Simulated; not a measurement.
## Sensitivity of the G0W0 gap of LiGeN (P6_3mc)

A base run on LiGeN (P6_3mc), then changed inputs.

Method: G0W0 on PBE, plane waves, PAW; PAW set soft_1.

### Step 1. Set-up

The structure is hexagonal, space group P6_3mc (No. 186). The conventional cell has a = 3.012 Å, b = 3.012 Å, c = 9.419 Å, α = 90.00°, β = 90.00°, γ = 120.00°. Li has 3 N at 2.18 Å nearest. Nearest to Ge lie 3 N at 2.00 Å. Nearest to N lie 3 Ge at 2.00 Å and 3 Li at 2.18 Å. Farther neighbours and most contacts between anions are not listed.

The cell and positions are those that the Materials Project relaxed with its own functionals (PBE, PBE+U or r2SCAN), kept fixed.

### Step 2. The base run: 6×6×2 mesh, 272 empty bands, screening to 138 eV, PAW set soft_1 files

Now the one-shot GW correction: screening in the RPA, then the self-energy of the levels asked for. This step takes PAW set soft_1 files.

Input file input.yaml:

```yaml
crystal:
  lattice:
    - [3.0124085355, 0.0, 0.0]
    - [-1.5062042677, 2.6088223183, 0.0]
    - [0.0, 0.0, 9.419459]
  atoms:
    - { symbol: Li, position: [0.66666667, 0.33333333, 0.743392] }
    - { symbol: Li, position: [0.33333333, 0.66666667, 0.243392] }
    - { symbol: Ge, position: [0.0, 0.0, 0.498023] }
    - { symbol: Ge, position: [0.0, 0.0, 0.998023] }
    - { symbol: "N", position: [0.33333333, 0.66666667, 0.603223] }
    - { symbol: "N", position: [0.66666667, 0.33333333, 0.103223] }
kpoints:
  mp_grid: { grid: [6, 6, 2] }
hamiltonian:
  xc: pbe
  pseudopotentials: { kind: paw, paw: { folder: soft_1 } }
scf:
  occupations: { method: fixed }
gw:
  n_empty_bands: 272
  ecut_chi: 138
  qp_bands: [v2, c2]
  qp_kpoints: band_edges
  screening: { model: contour_deformation }
```

Launch:

```console
dft run input.yaml --threads 3 --pin off --max-ram 92160MiB --backend cuda --events-out ev --progress --plain --runs-dir out --devices 1 --max-vram 13GiB
```

Numbers of over 12 decimals in the logs are rounded to 6 here.

Output:

```text
GPUs: using 1 of 1 available (devices: 1).
Engine: dft, x86_64-unknown-linux-gnu
Pseudopotentials: kind: paw
Pseudopotential: Li, paw, valence charge 3, recommended cutoff 420 eV (normal), soft_1/Li.paw
Pseudopotential: Ge, paw, valence charge 14, recommended cutoff 420 eV (normal), soft_1/Ge.paw
Pseudopotential: N, paw, valence charge 5, recommended cutoff 420 eV (normal), soft_1/N.paw
Functional definition: PBE
  parameter kappa = 0.804
  parameter beta = 0.066725
  exchange = pbe_x(kappa = kappa, mu = beta*pi^2/3)
  correlation = pbe_c(beta = beta)
device memory: the entry about to start is reckoned to put 0.8 GiB on a device that reports 35.7 GiB free (of which the cap on the GPU budget leaves the run 13.0 GiB)
GPU FFT provider: cuFFT
GPU libraries: cuBLAS 13.8.2, cuFFT 12.4.0, cuSOLVER 12.3.4
Crystal: 6 atoms, lattice volume = 74.026 Å³
Basis set: ecut = 420 eV, 1399 PW (Γ)
Bands: 28, of which v1, the nominal top of the filled ones, is band 22 counted from 1 (21 counted from 0)
Symmetry: 12 space group operations
Space group: P63mc (ITA 186), of the structure as read, at distance tolerance 4.2e-5 Å
k-points: 14 of 72
Non-local potential: Li, projectors of the file, l = 0: 3, l = 1: 2, l = 2: 1
Non-local potential: Ge, projectors of the file, l = 0: 2, l = 1: 2, l = 2: 3, l = 3: 1
Non-local potential: N, projectors of the file, l = 0: 2, l = 1: 2, l = 2: 1
PAW form: soft (Blöchl's): semilocal exchange-correlation on the pseudo side does not see the compensation charge
PAW one-centre angular grid: Li, 110 points (default); XC on 96 Gauss nodes
PAW one-centre angular grid: Ge, 590 points (default); XC on 64 Gauss nodes
PAW one-centre angular grid: N, 110 points (default); XC on 64 Gauss nodes
Initial density: superposition of atomic densities (chi_scale 0.1, normalization cell, long waves kept (reshape's long-wave potential 0.12 eV rms))
Initial wavefunctions: pseudopotential atomic-orbital guess
GPU buffer pool allocated for 36864 grid points (all kernels)
GPU transforms: local potential and band sums: pruned to the plane-wave sphere, on 24×24×64
Functional: x = pbe(κ = 0.804, μ = 0.219515), c = pbe(β = 0.066725)
SCF iter   1: F=—  HF=-9769.977535 eV  |F-HF|=—  |Δ(HF+E_count)|=         —  Δρ=6.83e-2  dr2=3.07e0  ethr=3.10e-3  ⟨swp⟩=4.0  Hψ=1438  notcnv=0  defer=33
preconditioner: auto → Resta (q_TF=auto, 2.502 Å⁻¹)  ε∞=2.8  [insulator: Δε(μ)=1.650 eV  Ē_g=20.311 eV  n_scr=24 (ndim 8)  ℏωp=27.3 eV  f_vac=0.000  ε∞_Penn≈2.8]
SCF iter   2: F=—  HF=-9769.208222 eV  |F-HF|=—  |Δ(HF+E_count)|=   7.69e-1  Δρ=3.31e-2  dr2=5.44e-1  ethr=3.10e-3  ⟨swp⟩=2.0  Hψ=652  notcnv=0  defer=52
SCF iter   3: F=—  HF=-9769.110578 eV  |F-HF|=—  |Δ(HF+E_count)|=   9.76e-2  Δρ=1.42e-2  dr2=1.21e-1  ethr=1.24e-3  ⟨swp⟩=2.1  Hψ=482  notcnv=0  defer=55
[...]
E_band       = -445.769552
  E_kinetic    = 474.852787
  E_local      = -5439.235389  (includes V_loc(G=0)·N_el)
  E_nonlocal   = 467.875296
  E_hartree    = 2507.323574
  E_xc         = -280.879534
  E_vxc        = -305.082537  (∫ρ·V_xc dr)
  E_paw        = -4331.039587  (= ΣΔE_a)
  E_vpaw       = -658.828167  (= ΣTr[D̂ρ^β])
  E_aug_tail   = 0.002326  (compensation charges beyond the density's cutoff)
  E_ewald      = -3167.999191
  E_smearing   = -0.000000  (= −TS)
  E_closure    = 0.000000  (closes the sum)
  Σ components = -9769.099719   (vs F -9769.099719, Δ=0.00e0)
--- Band table (eV; the first three rows and the last of 14) ---
  k-point 0: bands = [... 18 lower, 6.4820, 6.4833, 6.4833, 7.3003, 10.1465, 11.1052, 14.7704, 15.1786, ... 2 higher]
  k-point 1: bands = [... 18 lower, 6.4827, 6.4827, 6.4827, 6.4827, 10.7690, 10.7690, 14.9735, 14.9735, ... 2 higher]
  k-point 2: bands = [... 18 lower, 5.5700, 6.0101, 6.0361, 7.5131, 11.2091, 12.3259, 13.5923, 13.8388, ... 2 higher]
  k-point 13: bands = [... 18 lower, 4.4853, 4.4853, 6.8044, 6.8044, 10.0211, 10.0211, 12.0109, 12.0109, ... 2 higher]
--- G₀W₀: contour deformation, 7 samples at zero and on the imaginary axis and 1 off it, 72 q-points, 272 empty bands' worth ---
  eigenvalues of the whole cell's RPA ε∞ on this k-mesh (on a slab, of 1 + 4πα/V) = 5.7816, 8.5460, 8.5460; static W/v taken at q = 0 is 0.129378
  gw.qp_kpoints: band_edges: 12 of 14 stored k-points solved, in 1 pass; an edge of the gap read off the rows below is read off those points alone
    valence top: of the k-points left out ik 5 came nearest to being solved in a further pass, in band 21 (counted from 1, as in the quasiparticle table): it holds the edge there only if its correction is more favourable than any solved in that band by at least 0.628 eV; those differ by 0.315 eV
    conduction bottom: of the k-points left out ik 11 came nearest to being solved in a further pass, in band 24 (counted from 1, as in the quasiparticle table): it holds the edge there only if its correction is more favourable than any solved in that band by at least 1.225 eV; those differ by 0.397 eV
    ik  band        ε_KS         Σx   Σc(E_QP)       V_xc       Z   E_QP_lin       E_QP  E_QP is
     0    21      6.4833   -21.5983     2.8843   -18.3506  0.7363     6.1176     6.1199  root
     0    22      7.3003   -18.4841     2.3932   -15.6312  0.7340     6.8364     6.8406  root
     0    23     10.1465    -9.7921    -4.0783   -14.2555  0.7802    10.5335    10.5316  root
     0    24     11.1052   -10.2162    -4.5802   -15.3413  0.7710    11.6550    11.6501  root
     1    21      6.4827   -21.5990     2.8840   -18.3522  0.7363     6.1176     6.1198  root
     1    22      6.4827   -21.5990     2.8840   -18.3522  0.7363     6.1176     6.1198  root
     1    23     10.7690   -10.3579    -4.3402   -15.1913  0.7721    11.2658    11.2622  root
     1    24     10.7690   -10.3579    -4.3402   -15.1913  0.7721    11.2658    11.2622  root
[...]
13    21      6.8044   -15.8717     1.4814   -13.7431  0.7563     6.1488     6.1573  root
    13    22      6.8044   -15.8717     1.4814   -13.7431  0.7563     6.1488     6.1573  root
    13    23     10.0211    -8.6289    -3.6424   -12.4793  0.7720    10.2296    10.2290  root
    13    24     10.0211    -8.6289    -3.6424   -12.4793  0.7720    10.2296    10.2290  root
[key lines of the parts left out:]
SCF converged after 8 iterations
Free energy (F): -9769.099719 eV
Fermi energy:    7.578000 eV
```

It took 17 s on 1 × NVIDIA H100 80GB HBM3 (shared by 6 runs) with 3 threads of AMD EPYC 7R13 (Zen 3), shared host; peak memory 1.3 GiB; 25 s of CPU time.

This step gave:

- bands summed: 294
- RPA ε∞ on this mesh (eigenvalues): 5.782, 8.546, 8.546
- plane waves in the screening matrix: 265
- q-points in the mesh: 72
- G0W0 gap on the mesh: 2.125 eV
- k of the valence top: 0.1667, 0.1667, 0
- k of the conduction bottom: 0, -0.5, 0
- starting gap on the mesh: 1.467 eV
- Z at the valence top: 0.7425
- Z at the conduction bottom: 0.7749
- least direct G0W0 gap on the computed points: 3.271 eV

The gap on the mesh goes from 1.47 eV to 2.12 eV, a correction of +0.66 eV. Between the two edge states, bare exchange in place of the xc potential would open the gap by 6.01 eV, and correlation takes back 5.35 eV.

### Step 3. Variant: larger pair-density box

Edit input.yaml of step 2 so:

```diff
@@ -20,4 +20,4 @@
 gw:
-  n_empty_bands: 272
-  ecut_chi: 138
+  n_empty_bands: 168
+  ecut_chi: 100
   qp_bands: [v2, c2]
@@ -25 +25,2 @@
   screening: { model: contour_deformation }
+  ecutfock_ratio: 2
```

Output:

```text
GPUs: using 1 of 1 available (devices: 1).
[...]
GPU FFT provider: cuFFT
GPU libraries: cuBLAS 13.8.2, cuFFT 12.4.0, cuSOLVER 12.3.4
Crystal: 6 atoms, lattice volume = 74.026 Å³
Basis set: ecut = 420 eV, 1399 PW (Γ)
Bands: 28, of which v1, the nominal top of the filled ones, is band 22 counted from 1 (21 counted from 0)
Symmetry: 12 space group operations
[...]
k-points: 14 of 72
[...]
GPU buffer pool allocated for 36864 grid points (all kernels)
[...]
SCF iter   1: F=—  HF=-9769.977535 eV  |F-HF|=—  |Δ(HF+E_count)|=         —  Δρ=6.83e-2  dr2=3.07e0  ethr=3.10e-3  ⟨swp⟩=4.0  Hψ=1438  notcnv=0  defer=33
[...]
SCF iter   8: F=-9769.099719 eV  HF=-9769.099719 eV  |F-HF|=4.58e-8  |Δ(HF+E_count)|=   2.17e-6  Δρ=7.52e-6  dr2=3.68e-8  ethr=2.27e-10  ⟨swp⟩=6.4  Hψ=1450  notcnv=0
SCF 1 converged in 8 iterations: F = -9769.099719 eV  dr2 = 3.68e-8
[...]
NSCF: frozen V_eff on 14 k-points, pencils in batches of 32, up to order 112
[...]
NSCF: frozen V_eff on 14 k-points
G₀W₀ screening: q 1/14
[... further progress lines ...]
SCF converged after 8 iterations
Free energy (F): -9769.099719 eV
[...]
Internal energy: -9769.099719 eV  (E = F + TS)
E sigma→0 (E₀):  -9769.099719 eV
Fermi energy:    7.578000 eV
[...]
--- Band table (eV; the first three rows and the last of 14) ---
  k-point 0: bands = [... 18 lower, 6.4820, 6.4833, 6.4833, 7.3003, 10.1465, 11.1052, 14.7704, 15.1786, ... 2 higher]
  k-point 1: bands = [... 18 lower, 6.4827, 6.4827, 6.4827, 6.4827, 10.7690, 10.7690, 14.9735, 14.9735, ... 2 higher]
  k-point 2: bands = [... 18 lower, 5.5700, 6.0101, 6.0361, 7.5131, 11.2091, 12.3259, 13.5923, 13.8388, ... 2 higher]
  k-point 13: bands = [... 18 lower, 4.4853, 4.4853, 6.8044, 6.8044, 10.0211, 10.0211, 12.0109, 12.0109, ... 2 higher]
[...]
bands read: the sum over 190 bands ends inside a degenerate multiplet in 1 slot, whose members it reads at an even weight; the widest, k=1: bands 189 to 192 (counted from 1) at 2/4 each
[...]
0    21      6.4833   -21.5983     3.0635   -18.3506  0.7386     6.2985     6.2991  root
     0    22      7.3003   -18.4841     2.5383   -15.6312  0.7360     6.9838     6.9857  root
     0    23     10.1465    -9.7921    -3.9598   -14.2555  0.7816    10.6534    10.6501  root
     0    24     11.1052   -10.2162    -4.4352   -15.3413  0.7727    11.8030    11.7951  root
     1    21      6.4827   -21.5990     3.0631   -18.3522  0.7385     6.2984     6.2990  root
     1    22      6.4827   -21.5990     3.0631   -18.3522  0.7385     6.2984     6.2990  root
     1    23     10.7690   -10.3579    -4.2004   -15.1913  0.7738    11.4082    11.4020  root
     1    24     10.7690   -10.3579    -4.2004   -15.1913  0.7738    11.4082    11.4020  root
[...]
13    21      6.8044   -15.8717     1.6060   -13.7431  0.7565     6.2765     6.2818  root
    13    22      6.8044   -15.8717     1.6060   -13.7431  0.7565     6.2765     6.2818  root
    13    23     10.0211    -8.6289    -3.5593   -12.4793  0.7725    10.3134    10.3121  root
    13    24     10.0211    -8.6289    -3.5593   -12.4793  0.7725    10.3134    10.3121  root
```

Wall time 10 s (1 × NVIDIA H100 80GB HBM3 (shared by 6 runs) with 3 threads); peak memory 1.2 GiB.

The G0W0 gap on the mesh is 2.069 eV.

Against the base:

```tsv
setting	base	variant
empty bands	272	168
screening cutoff (eV)	138	100
ecutfock ratio	-	2
```

```tsv
quantity	variant	base
starting gap on the mesh	1.467	1.467
G0W0 gap on the mesh	2.069	2.125
least direct G0W0 gap on the computed points	3.244	3.271
Z at the valence top	0.744	0.742
Z at the conduction bottom	0.776	0.775
```

### Step 4. Variant: coarser q mesh

Edit input.yaml of step 3 so:

```diff
@@ -25,2 +25,2 @@
   screening: { model: contour_deformation }
-  ecutfock_ratio: 2
+  q_mesh: [3, 3, 1]
```

Output:

```text
GPUs: using 1 of 1 available (devices: 1).
[...]
GPU FFT provider: cuFFT
GPU libraries: cuBLAS 13.8.2, cuFFT 12.4.0, cuSOLVER 12.3.4
Crystal: 6 atoms, lattice volume = 74.026 Å³
Basis set: ecut = 420 eV, 1399 PW (Γ)
Bands: 28, of which v1, the nominal top of the filled ones, is band 22 counted from 1 (21 counted from 0)
Symmetry: 12 space group operations
[...]
k-points: 14 of 72
[...]
GPU buffer pool allocated for 36864 grid points (all kernels)
[...]
SCF iter   1: F=—  HF=-9769.977535 eV  |F-HF|=—  |Δ(HF+E_count)|=         —  Δρ=6.83e-2  dr2=3.07e0  ethr=3.10e-3  ⟨swp⟩=4.0  Hψ=1438  notcnv=0  defer=33
[...]
SCF iter   8: F=-9769.099719 eV  HF=-9769.099719 eV  |F-HF|=4.58e-8  |Δ(HF+E_count)|=   2.17e-6  Δρ=7.52e-6  dr2=3.68e-8  ethr=2.27e-10  ⟨swp⟩=6.4  Hψ=1450  notcnv=0
SCF 1 converged in 8 iterations: F = -9769.099719 eV  dr2 = 3.68e-8
[...]
G₀W₀ screening: q 1/3
[... further progress lines ...]
SCF converged after 8 iterations
Free energy (F): -9769.099719 eV
[...]
Internal energy: -9769.099719 eV  (E = F + TS)
E sigma→0 (E₀):  -9769.099719 eV
Fermi energy:    7.578000 eV
[...]
--- Band table (eV; the first three rows and the last of 14) ---
  k-point 0: bands = [... 18 lower, 6.4820, 6.4833, 6.4833, 7.3003, 10.1465, 11.1052, 14.7704, 15.1786, ... 2 higher]
  k-point 1: bands = [... 18 lower, 6.4827, 6.4827, 6.4827, 6.4827, 10.7690, 10.7690, 14.9735, 14.9735, ... 2 higher]
  k-point 2: bands = [... 18 lower, 5.5700, 6.0101, 6.0361, 7.5131, 11.2091, 12.3259, 13.5923, 13.8388, ... 2 higher]
  k-point 13: bands = [... 18 lower, 4.4853, 4.4853, 6.8044, 6.8044, 10.0211, 10.0211, 12.0109, 12.0109, ... 2 higher]
[...]
0    21      6.4833   -22.2335     3.5991   -18.3506  0.7275     6.1978     6.1995  root
     0    22      7.3003   -18.7743     2.7884   -15.6312  0.7313     6.9429     6.9455  root
     0    23     10.1465    -9.2572    -4.4694   -14.2555  0.7683    10.6803    10.6754  root
     0    24     11.1052    -9.7634    -4.8671   -15.3413  0.7580    11.8280    11.8160  root
     1    21      6.4827   -22.2194     3.5871   -18.3522  0.7279     6.2010     6.2025  root
     1    22      6.4827   -22.2194     3.5871   -18.3522  0.7279     6.2010     6.2025  root
     1    23     10.7690    -9.9107    -4.6260   -15.1913  0.7620    11.4318    11.4236  root
     1    24     10.7690    -9.9107    -4.6260   -15.1913  0.7620    11.4318    11.4236  root
[...]
13    21      6.8044   -16.2538     1.9632   -13.7431  0.7507     6.2507     6.2569  root
    13    22      6.8044   -16.2538     1.9632   -13.7431  0.7507     6.2507     6.2569  root
    13    23     10.0211    -8.2342    -3.9380   -12.4793  0.7632    10.3298    10.3282  root
    13    24     10.0211    -8.2342    -3.9380   -12.4793  0.7632    10.3298    10.3282  root
```

It took 8.6 s on 1 × NVIDIA H100 80GB HBM3 (shared by 6 runs) with 3 threads; peak memory 1.1 GiB; 9.2 s of CPU time.

Against the base:

```tsv
setting	base	variant
empty bands	272	168
screening cutoff (eV)	138	100
q mesh	-	[3, 3, 1]
```

```tsv
quantity	variant	base
starting gap on the mesh	1.467	1.467
G0W0 gap on the mesh	2.103	2.125
least direct G0W0 gap on the computed points	3.286	3.271
Z at the valence top	0.738	0.742
Z at the conduction bottom	0.766	0.775
```

### Step 5. Summary of results

```
base                    : 2.12 eV, 17 s
larger pair-density box : 2.07 eV, 10 s
coarser q mesh          : 2.10 eV, 8.6 s
```

In words: Larger pair-density box: the gap moves by −0.06 eV. The variant differs from the base in empty bands, screening cutoff and ecutfock ratio together, so the change can't be laid to one of them. Coarser q mesh: the gap moves by −0.02 eV; such settings are too crude to quote. The variant differs from the base in empty bands, screening cutoff and q mesh together, so the change can't be laid to one of them. All runs here use a coarse mesh and modest cutoffs; they test settings and are not final values. The many-body steps are scalar-relativistic: spin-orbit coupling is not in them.

[Paths, hosts, dates, memory and timing lines, banners, echoed tables and standing remarks are left out of the program output.]

[Logs are printed without paths, hosts, clocks, repeated set-up lines and the standing remarks that a program may print on its own settings, such as how far it seeks lower states.]

[Runs of the session that timed out or met a known fault of the program may be left out.]

[Cells called generated may have been cut or substituted from an entry of the Crystallography Open Database or the Materials Project.]

[Hosts, paths, dates, database ids (printed as entryN), source tags and the programs' standing remarks are cut or masked in the printed files.]
